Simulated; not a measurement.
**Predicting a coupling of FeCO3 (Siderite) from a short series in isotropic strain**

One exchange coupling of FeCO3 (Siderite) was computed for several values of isotropic strain. Fit a simple law to all rows but one, and predict the row left out.

Main program and level: unnamed code; PBEsol with U = 4.5 eV on Fe d; plane-wave spin-polarised DFT, collinear, default PAW files, exchange couplings from one run's states.

In doubt: couplings from runs with rigid moments are approximate, which bears on exchange couplings and what follows from them; warnings of the run leave room for a lower electronic state (in some of the runs), so energies may not be the lowest and differences between runs may mislead.

### Step 1. Set-up

It takes space group R-3c (No. 167, trigonal). The conventional cell has a = 4.689 Å, b = 4.689 Å, c = 15.373 Å, α = 90.00°, β = 90.00°, γ = 120.00°. Nearest to Fe lie 6 O at 2.14 Å. Nearest to C lie 3 O at 1.29 Å. O has 1 C at 1.29 Å and 2 Fe at 2.14 Å nearest. Farther neighbours and most contacts between anions are not listed.

### Step 2. The reference run

File input.yaml:

```yaml
crystal:
  lattice:
    - [2.34435, 1.3535111036, 5.1243333333]
    - [-2.34435, 1.3535111036, 5.1243333333]
    - [0.0, -2.7070222071, 5.1243333333]
  atoms:
    - { symbol: Fe, position: [0.0, 0.0, 0.0], spin: 3.5 }
    - { symbol: Fe, position: [0.5, 0.5, 0.5], spin: -3.5 }
    - { symbol: C, position: [0.25, 0.25, 0.25] }
    - { symbol: C, position: [0.75, 0.75, 0.75] }
    - { symbol: O, position: [0.5243, 0.9757, 0.25] }
    - { symbol: O, position: [0.25, 0.5243, 0.9757] }
    - { symbol: O, position: [0.9757, 0.25, 0.5243] }
    - { symbol: O, position: [0.4757, 0.0243, 0.75] }
    - { symbol: O, position: [0.75, 0.4757, 0.0243] }
    - { symbol: O, position: [0.0243, 0.75, 0.4757] }
magnetization:
  spin_polarized: true
kpoints:
  mp_grid: { grid: [8, 8, 8] }
  band_path:
    path:
      - [0.0, 0.0, 0.0]
      - [0.5, 0.5, 0.5]
      - [0.7868221229, 0.2131778771, 0.5]
      - [0.5, -0.2131778771, 0.2131778771]
      - [0.5, 0.0, 0.0]
      - [0.0, 0.0, 0.0]
      - [0.3565889385, -0.3565889385, 0.0]
    npoints: 11
hamiltonian:
  xc: pbesol
  hubbard:
    sites: [{ species: Fe, l: d, u_eff: 4.5, starting_ns: occupation_matrices }]
    projectors: ortho-atomic
scf:
  occupations: { method: fermi_dirac, width: 0.05 }
  lower_state_search: "off"
output:
  write_bands: true
  eigenstates:
    nscf_kmesh: { grid: [8, 8, 8] }
    top_band: c76
    exchange_couplings: { magnetic: [{ species: Fe }], moments: rigid }
checkpoint:
  read: ground.run
```

Run with:

```bash
$ dft run input.yaml --threads 4 --pin off --max-ram 15360MiB --backend cpu --events-out ev --progress --plain --runs-dir out
```

Numbers of over 12 decimals in the logs are rounded to 6 here.

The log of the run:

```text
[...]
k-point 1 ↑: bands = [... 34 lower, 6.0551, 6.4568, 6.7152, 7.4162, 11.4178, 11.6000, 11.8570, 12.2599, ... 10 higher]
  k-point 2 ↑: bands = [... 34 lower, 6.0457, 6.4740, 6.8338, 7.3862, 11.4810, 11.5356, 11.7629, 12.4867, ... 10 higher]
  k-point 259 ↓: bands = [... 34 lower, 5.8332, 6.5215, 6.7234, 7.3607, 11.0371, 11.5853, 11.6182, 12.2414, ... 10 higher]
Occupation matrices written to <dir>
[key lines of the parts left out:]
SCF converged after 13 iterations
Magnetization: 0.0000 μB (38.0000 up, 38.0000 down)
Free energy (F): -12751.258461 eV
Fermi energy:    9.353724 eV
```

It took 3 min on 4 threads of Arm Neoverse V2, shared host; peak memory 4.1 GiB; 12 min of CPU time.

The state is antiferromagnetic, the couplings are taken by the formula for rigid moments, and E = −Σ J_ij e_i·e_j over ordered pairs of unit vectors. The series follows the Fe–Fe pairs at 3.73 Å that are the strongest in this run (other pairs at that distance have -0.692 to -0.692 meV and are not followed). The other runs scale the cell and the atoms with it by 1 + ε, without relaxing, and converge the same order anew.

### Step 3. The series

| strain ε (%) | J (meV) | mean-field temperature (K) | largest moment (μB) | cheapest rotation on the mesh | gap |
| --- | --- | --- | --- | --- | --- |
| -4 | -1.883 | 67.6 | 3.39 | not negative | open |
| -2 | ? | ? | ? | ? | ? |
| 0 | -1.097 | 40.4 | 3.48 | not negative | open |
| +2 | -0.8506 | 31.8 | 3.51 | not negative | open |
| +4 | -0.67 | 25.3 | 3.55 | not negative | open |

The cheapest rotation is the lowest energy of a small turn of the moments; a negative one marks a state that is not the lowest by its couplings. Wanted: J at strain ε = -2 %.

### Step 4. The fit

J is a net of several terms, and no law is assured; as a first guess try a power of the distance, |J| ∝ d^(−n), a straight line of ln|J| against ln(1 + ε): ln|J| = a + b ln(1 + ε), with n = −b.

| x = ln(1 + ε) | y = ln\|J\| | x − x̄ | y − ȳ | fit |
| --- | --- | --- | --- | --- |
| -0.04082 | 0.6329 | -0.0454 | 0.592 | 0.6281 |
| 0 | 0.09258 | -0.00455 | 0.0518 | 0.09969 |
| 0.01980 | -0.1618 | 0.0153 | -0.203 | -0.1567 |
| 0.03922 | -0.4005 | 0.0347 | -0.441 | -0.4080 |

With x̄ = 0.004550 and ȳ = 0.04079, least squares gives b = Σ(x − x̄)(y − ȳ)/Σ(x − x̄)² = -12.94 and a = ȳ − b x̄ = 0.09969. At x = -0.02020 the line gives y = 0.3612, so J = -1.44 meV.

### Step 5. What came out

```yaml
j_predicted_by_the_fit: -1.44 meV
j_of_the_withheld_run: -1.43 meV
mean_field_temperature_of_the_withheld_run: 52.0 K
largest_moment_of_the_withheld_run: 3.44 μB
its_cheapest_rotation_and_gap: not negative, open
```

In words: The fit predicts -1.44 meV, and the withheld run gave -1.43 meV: a miss of under 1 %. The line holds the rows used within 1 % of J. At constrained moments the reference run gives -0.960 meV for these pairs.

To bear in mind: Computed site moments are counted inside spheres whose size follows the cell. Couplings at rigid moments can miss size and sign. Atoms were strained with the cell and not relaxed. Temperatures are mean-field values for classical spins, which lie above the model's own transition. Against total energies, these couplings put the other orders at 13 meV («ferro ++», self-consistent 8.2) a magnetic atom above «antiferro +−» (free energies at a smearing of 0.05 eV; pairs out to 11.6 Å, the last 1 Å of which moves the sums by up to 0.0014 meV; q in fractions of the reciprocal vectors of the smallest cell). The cell is a database entry; whether it is the phase that this substance takes at low temperature was not checked, so the results belong to this structure alone. The program's own search for lower states was off in the run that this rests on.

[Logs and program files are shortened in this print: banners, set-up blocks, solver, clock and traceback lines can be left out without a mark of their own.]

[Logs are printed without paths, hosts, clocks, repeated set-up lines and the standing remarks that a program may print on its own settings, such as how far it seeks lower states.]

[Hosts, paths, dates, database ids (printed as entryN), source tags and the programs' standing remarks are cut or masked in the printed files.]

[Where a cell is said to come from a database of computed structures, the database is the Materials Project.]
